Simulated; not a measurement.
# Charge state 0 of Te_Ta in LiTaO3 (R3c), part 2 of 3

Aim: the structure, spin and electronic states of Te_Ta in LiTaO3 (R3c) with charge 0. The model is a cell of 80 host atoms with 1 Ta taken out and 1 Te put in.

Plane-wave PAW DFT, PBEsol; relaxation and single points of a defect supercell.

So far: The starting structure; Relaxing the atoms, PBEsol.

## 3. Levels and charges at this geometry

Level of this step: plane-wave PAW DFT, PBEsol; single point of a neutral defect supercell on the structure relaxed with PBEsol.

The relaxed structure is kept and the sampling changed to a 2×2×2 shifted mesh. This run also reports how far each state near the gap is spread, and the spin density at the nuclei.

The sampling is now a 2×2×2 shifted mesh.

The input, q0_M1.point/input.yaml:

```yaml
crystal:
  checkpoint: "../q0_M1.relax.run"
  host: checkpoint
basis:
  ecutwfc: 420
  xc_grid: 2
hamiltonian:
  xc: pbesol
kpoints:
  mp_grid: { grid: [2, 2, 2], shift: [0.5, 0.5, 0.5] }
magnetization:
  spin_polarized: true
  initial_magnetization: 1
  spin_locking: { lock_magnetization: hard }
scf:
  occupations: { method: fermi_dirac, width: 0.01 }
  max_iter: 80
output:
  forces: true
  eigenvalues: true
  charged_corrections:
    epsilon: [5.06, 5.06, 5.17]
    static_epsilon: [42.66, 42.66, 37.55]
    defect_position: [0.499596, 0.499596, 0.499596]
  eigenstates: { localisation: true }
  populations: true
  efg: {}
  band_densities: [{ bands: [v1, v1] }, { bands: [c1, c1] }]
  write_density: true
  write_potential: true
  volumetric_format: npy
checkpoint:
  read: "../q0_M1.relax.run"
  write: "../q0_M1.point.run"
  compress: false
  write_wavefunctions: false
  write_every: 100000
```

Run with:

```
$ dft run input.yaml --threads 4 --pin off --max-ram 7536MiB --backend cpu --events-out ev --progress --plain --runs-dir out
```

Numbers of over 12 decimals in the logs are rounded to 6 here.

What it wrote:

```text
[...]
crystal.checkpoint: the structure is that of <dir>, a `relax` run, at its step 7: its result, under pbesol at a charge of 0 e; 80 atoms read, 0 with a starting moment; crystal.structure_sha256 for this input is
Te, Ta: output.efg is read without spin–orbit coupling, which moves field gradients at and beside such atoms by some per cent and up to a factor of two; PAW files take it under magnetization.noncollinear and magnetization.spin_orbit
[...]
Crystal: 80 atoms, lattice volume = 840.170 Å³
Basis set: ecut = 420 eV, 16399 PW (Γ), exchange–correlation on 150×150×150 points (8 copies of the dense FFT grid, shifted against one another)
Bands: 354, of which v1, the nominal top of the filled ones, is band 274 counted from 1 (273 counted from 0)
Symmetry: 1 space group operations
[...]
k-points: 4 of 8 (time reversal used)
[...]
Stability of the state it starts from, as read at its close in the collinear treatment: not read negative (Ritz values of 1 − χ₀K, real part plus size of imaginary part, from 1.1 to 1.8, by its mixing steps under no symmetry); [...]
Starting moments: Σ|m| = 1 μB on 80 of 80 sites; this step starts from the density that it was given
[...]
iter 1 solved again at ethr=4.49e-7 eV; its pass at ethr=3.10e-3 eV (dr2=2.45e-3 eV) is discarded
[...]
SCF iter   7: F=-184258.157252 eV  HF=-184258.157252 eV  |F-HF|=6.23e-9  |Δ(HF+E_count)|=   4.16e-8  Δρ=7.39e-7 (↑7.39e-7 ↓6.57e-7)  dr2=1.72e-8  dr2_m=5.03e-10  M=1.000 μB ∫|m|=1.081 μB  ethr=1.83e-11  ⟨swp⟩=10.8  Hψ=16163  notcnv=0
SCF 1 converged in 7 iterations: F = -184258.157252 eV  dr2 = 1.72e-8
[...]
SCF converged after 7 iterations
[...]
Magnetization: 1.0000 μB (274.0000 up, 273.0000 down)
Absolute magnetization: 1.0653 μB (∫|ρ↑−ρ↓|, with the PAW one-centre terms)
[...]
Per-site moments (μB) at R_I (Å): [(-1.8769837197975071e-7, 0.843086), (-0.000197156, 0.834970), (0.121325, 0.820877), [... 77 left out ...]
Free energy (F): -184258.157252 eV
[...]
Internal energy: -184258.157252 eV  (E = F + TS)
E sigma→0 (E₀):  -184258.157252 eV
Fermi energy:    10.005798 (↑ 10.792183, ↓ 8.889282) eV
[...]
--- Forces (eV/Å), atoms counted from 1 ---
  atom   1  Li     0.00059895    -0.00046478    -0.00183108
  atom   2  Li     0.00006593    -0.00110962     0.00826362
  atom   3  Te    -0.00375580     0.00023978    -0.01311549
  [... 11 atoms left out ...]
  atom  15  O      0.00511494    -0.02048290    -0.02029440
  [... 14 atoms left out ...]
  atom  30  O     -0.01547373     0.00263295    -0.01478356
  atom  31  Li    -0.00107796     0.00627696     0.00299129
  [... 5 atoms left out ...]
  atom  37  O     -0.01636858     0.00435841     0.03169027
  [... 11 atoms left out ...]
  atom  49  O      0.01833825     0.01444764    -0.02133468
  [... 1 atom left out ...]
  atom  51  Li    -0.00497088    -0.00187610     0.00273134
  [... 4 atoms left out ...]
  atom  56  O      0.00715013    -0.01607782     0.03122143
  [... 11 atoms left out ...]
  atom  68  O      0.01099428     0.01188088     0.03312571
  [... 12 atoms left out ...]
  max |Σ_I F_I| component: 6.94e-5 eV/Å
--- PAW observables at the nuclei: V_zz in 10²¹ V/m², potentials from the cell's mean, atoms counted from 1 ---
  [... 2 lines on atoms farther from the defect left out ...]
  atom   2  Li V_zz =    +0.112608   η = 0.0023   by run symmetry: allowed
            electrostatic potential = -173.564196 V   contact ρ = 92.928448 e/Å³   contact ρ_s (e/Å³): all electrons -0.001296, valence -0.001284
  atom   3  Te V_zz =    -0.256902   η = 0.0506   by run symmetry: allowed
[...]
atom  15  O  V_zz =    +7.405566   η = 0.2325   by run symmetry: allowed
[...]
atom  30  O  V_zz =    +7.389824   η = 0.2335   by run symmetry: allowed
[...]
atom  31  Li V_zz =    +0.076778   η = 0.0945   by run symmetry: allowed
[...]
atom  37  O  V_zz =    +9.728726   η = 0.1728   by run symmetry: allowed
[...]
atom  49  O  V_zz =    +7.411019   η = 0.2323   by run symmetry: allowed
[...]
atom  51  Li V_zz =    +0.076656   η = 0.0890   by run symmetry: allowed
[...]
atom  56  O  V_zz =    +9.737764   η = 0.1727   by run symmetry: allowed
[...]
atom  68  O  V_zz =    +9.731181   η = 0.1723   by run symmetry: allowed
[...]
--- Band table (eV; the first three rows and the last of 8) ---
[...]
[... further k-points left out ...]
--- Löwdin populations: 80 sites ---
  site symbol       q [e]    m [muB]
     0     Li      2.2817    -0.0001
     1     Li      2.2826    -0.0003
     2     Te     13.7076     0.2472
  [... 11 atoms left out ...]
    14      O      6.7841     0.0766
  [... 14 atoms left out ...]
    29      O      6.7838     0.0767
    30     Li      2.2854     0.0003
  [... 5 atoms left out ...]
    36      O      6.8399     0.0986
  [... 11 atoms left out ...]
    48      O      6.7844     0.0766
  [... 1 atom left out ...]
    50     Li      2.2854     0.0003
  [... 4 atoms left out ...]
    55      O      6.8400     0.0983
  [... 11 atoms left out ...]
    67      O      6.8399     0.0985
  [... 12 atoms left out ...]
  spilling = 0.005512 (of n_electrons = 547.000000)
--- Band densities, each state counted as filled ---
  window                                       electrons  max residual (eV)  cut levels
  bands: [v1, v1]                    1.000000 + 1.000000             1.7e-4           0
  bands: [c1, c1]                    1.000000 + 1.000000             7.0e-5           0
```

Run time: 4 min. Hardware: 4 threads of Arm Neoverse V1, shared host; peak memory 5.8 GiB.

Under PBEsol at a 2×2×2 shifted mesh the largest force component on this structure is 0.13 eV/Å, so it isn't at rest in these settings.

From eigenstates.tsv, first k-point; energies on the run's zero. The participation number counts the atoms that a state is spread over, of 80; bands count from 0.

```
spin  band  energy (eV)  occupation  participation  largest share on  share
down   267        7.497        1.00           41.2                O7   0.04
down   268        7.501        1.00           41.6               O38   0.04
down   269        7.516        1.00           38.3               O75   0.04
down   270        7.537        1.00           32.9               O37   0.06
down   271        7.649        1.00           43.8               O69   0.03
down   272        7.653        1.00           43.3               O37   0.03
down   273       10.121        0.00           11.5               Te3   0.19
down   274       11.713        0.00           24.8              Ta74   0.09
down   275       11.715        0.00           25.4              Ta74   0.08
down   276       11.757        0.00           24.7              Ta73   0.11
down   277       11.758        0.00           31.0              Ta73   0.06
  up   268        7.487        1.00           45.1               O59   0.04
  up   269        7.508        1.00           36.4               O79   0.05
  up   270        7.517        1.00           37.3               O46   0.04
  up   271        7.636        1.00           43.1               O75   0.03
  up   272        7.638        1.00           43.5                O6   0.03
  up   273        9.850        1.00           11.0               Te3   0.20
  up   274       11.710        0.00           24.8              Ta74   0.09
  up   275       11.712        0.00           25.5              Ta74   0.08
  up   276       11.738        0.00           24.4              Ta73   0.11
  up   277       11.745        0.00           31.3              Ta73   0.07
  up   278       11.809        0.00           23.3              Ta73   0.13
```

Under PBEsol at the first k-point of a 2×2×2 shifted mesh, the highest filled state is spin up, spread over 11 of 80 atoms, and the lowest empty one, 0.27 eV above it, is spin down, spread over 11 of 80 atoms.

Löwdin populations of the atoms near the centre, and their excess over far atoms of the same element, which can also hold differences between inequivalent host sites (the log counts sites from 0):

```
atom  distance from the centre (Å)  electrons  excess
 Te3                          0.03     13.708       -
 O37                          1.98      6.840   0.105
 O56                          1.98      6.840   0.105
 O68                          1.98      6.840   0.105
 O15                          2.11      6.784   0.049
 O30                          2.11      6.784   0.049
 O49                          2.11      6.784   0.050
 Li2                          3.03      2.283   0.001
```

The largest moments in the atoms' spheres: Te3 0.12, O37 0.10, O68 0.10, O56 0.10, O30 0.08, O15 0.08 μB.

Contact couplings A = (2/3) μ0 ge μB gN μN ρs / (2S h), for each element's most abundant magnetic isotope:

```
atom  isotope  distance from the centre (Å)  contact spin density (e/Å³)   A (MHz)
 Te3    125Te                          0.03                         91.4  -19249.8
 O37      17O                          1.98                        0.739     -66.4
 O68      17O                          1.98                        0.738     -66.3
 O56      17O                          1.98                        0.736     -66.1
 O30      17O                          2.11                        0.675     -60.6
 O15      17O                          2.11                        0.674     -60.6
 O49      17O                          2.11                        0.674     -60.5
Ta14    181Ta                          3.77                        0.360      28.9
Ta44    181Ta                          3.77                        0.360      28.9
Ta24    181Ta                          3.77                        0.359      28.9
```

Spin density in the ac plane at fractional y = 0.500, through the centre, with atoms of Te and Ta within 0.45 Å of it.

Ten even steps from '0' (-0.056 e/Å³) to '9' (0.071 e/Å³), each cell a mean:
```
4444444444444444444444444444444
4444444444444444444444444444444
4444444444444444444444444444444
4444444444444444444444444444444
4444444444544444444444444444444
4444444444444444444444444444444
4444444444455444444444444444444
4444444444479644444444444444444
4444444444445544444444444444444
4444444444455555544444444444444
4444444444457866754444444444444
4444444444446940375444444444444
4444444444444783267544444444444
4444444444444468898544444444444
4444444444444445566544444444444
4444444444444444454444444444444
4444444444444444467544444444444
4444444444444444444444444444444
4444444444444444444444444444444
4444444444444444444444444444444
4444444444444444444444444444444
4444444444444444444444444444444
4444444444444444444444444444444
4444444444444444444444444444444
```
Columns run along a (10.9 Å), rows up along c (10.9 Å). Atoms in or near the plane, at fractional coordinates: Te at (0.50, 0.50), Ta at (0.50, 0.00), Ta at (0.00, 0.50), Ta at (0.00, 0.00).

Electrostatic potential energy in the ac plane at fractional y = 0.500, through the centre, with atoms of Te and Ta within 0.45 Å of it. With pseudopotentials it is smooth inside the atoms' cores, unlike the true potential.

Values in eV, 13 rows by 16 columns, each cell a mean:
```
-37 -20   8  13  13  12   8 -17 -37 -20   8  13  13  12   8 -17
  2   0   9  13  12  10  11  10   2   0   9  13  12  10  11  10
 10  -6   8  14  13   9  11  13  10  -7   8  14  13  11  11  13
 14  10   9  13  14  -4 -10  13  14   9   9  13  14   0  -7  12
 12  14  13  13  13  10  -3   5  12  14  13  13  13  10  -3   5
-15   8  14  14  13  10  -7   1  -1   8  14  14  13  10  -9 -30
-42 -15  10  14  14  12   0   7  13  -4  10  14  14  12   0 -34
-18 -13   7  13  12  11  11   2  -1  -7   7  13  12  11  11   1
  8   1  10  13  13  10  11  12   7   0  10  13  13  10  11  13
 13  -2   7  14  14   5   6  13  12  -7   4  14  14   5   6  13
 14  14  12  12  13   5 -11  10  14  14  12  13  13   5 -11   9
  4  12  14  13  13  10  -2  -9   4  13  14  13  13  10  -2  -9
-34  -2  13  14  14  11  -8 -40 -34  -2  13  14  14  11  -8 -40
```
Columns run along a (10.9 Å; values clipped at the 3rd and 97th percentile), rows up along c (10.9 Å). Atoms in or near the plane, at fractional coordinates: Te at (0.50, 0.50), Ta at (0.50, 0.00), Ta at (0.00, 0.50), Ta at (0.00, 0.00).

Valence density in the ac plane at fractional y = 0.500, through the centre, with atoms of Te and Ta within 0.45 Å of it. It is the smooth field of the valence electrons, not physical close to the nuclei.

Values in e/Å³, 13 rows by 16 columns, each cell a mean:
```
 4  2  0  0  0  0  0  2  4  2  0  0  0  0  0  2
 1  1  0  0  0  0  0  0  1  1  0  0  0  0  0  0
 1  2  1  0  0  1  0  0  1  2  1  0  0  0  0  0
 0  1  1  0  0  2  2  0  0  1  1  0  0  1  2  0
 0  0  0  0  0  0  1  1  0  0  0  0  0  0  1  1
 1  0  0  0  0  0  1  4  2  0  0  0  0  0  1  3
 4  1  0  0  0  0  1  7 10  1  0  0  0  0  1  3
 2  1  0  0  0  0  0  1  2  1  0  0  0  0  0  0
 1  1  0  0  0  0  0  0  1  1  0  0  0  0  0  0
 0  1  1  0  0  1  1  0  0  2  1  0  0  1  1  0
 0  0  0  0  0  1  2  1  0  0  0  0  0  1  2  1
 0  0  0  0  0  0  1  1  0  0  0  0  0  0  1  1
 3  1  0  0  0  0  1  4  3  1  0  0  0  0  1  4
```
Columns run along a (10.9 Å), rows up along c (10.9 Å). Atoms in or near the plane, at fractional coordinates: Te at (0.50, 0.50), Ta at (0.50, 0.00), Ta at (0.00, 0.50), Ta at (0.00, 0.00).

(Part 2 of 3 ends here.)

[Logs are printed without paths, hosts, clocks, repeated set-up lines and the standing remarks that a program may print on its own settings, such as how far it seeks lower states.]

[Hosts, paths, dates, database ids (printed as entryN), source tags and the programs' standing remarks are cut or masked in the printed files.]

[A defect's name tells the site on which it was built; relaxed atoms can leave that site.]

[For some hosts the program warned that the k-mesh of the response run may be too coarse for force constants and the static dielectric constant; such warnings are not shown here.]
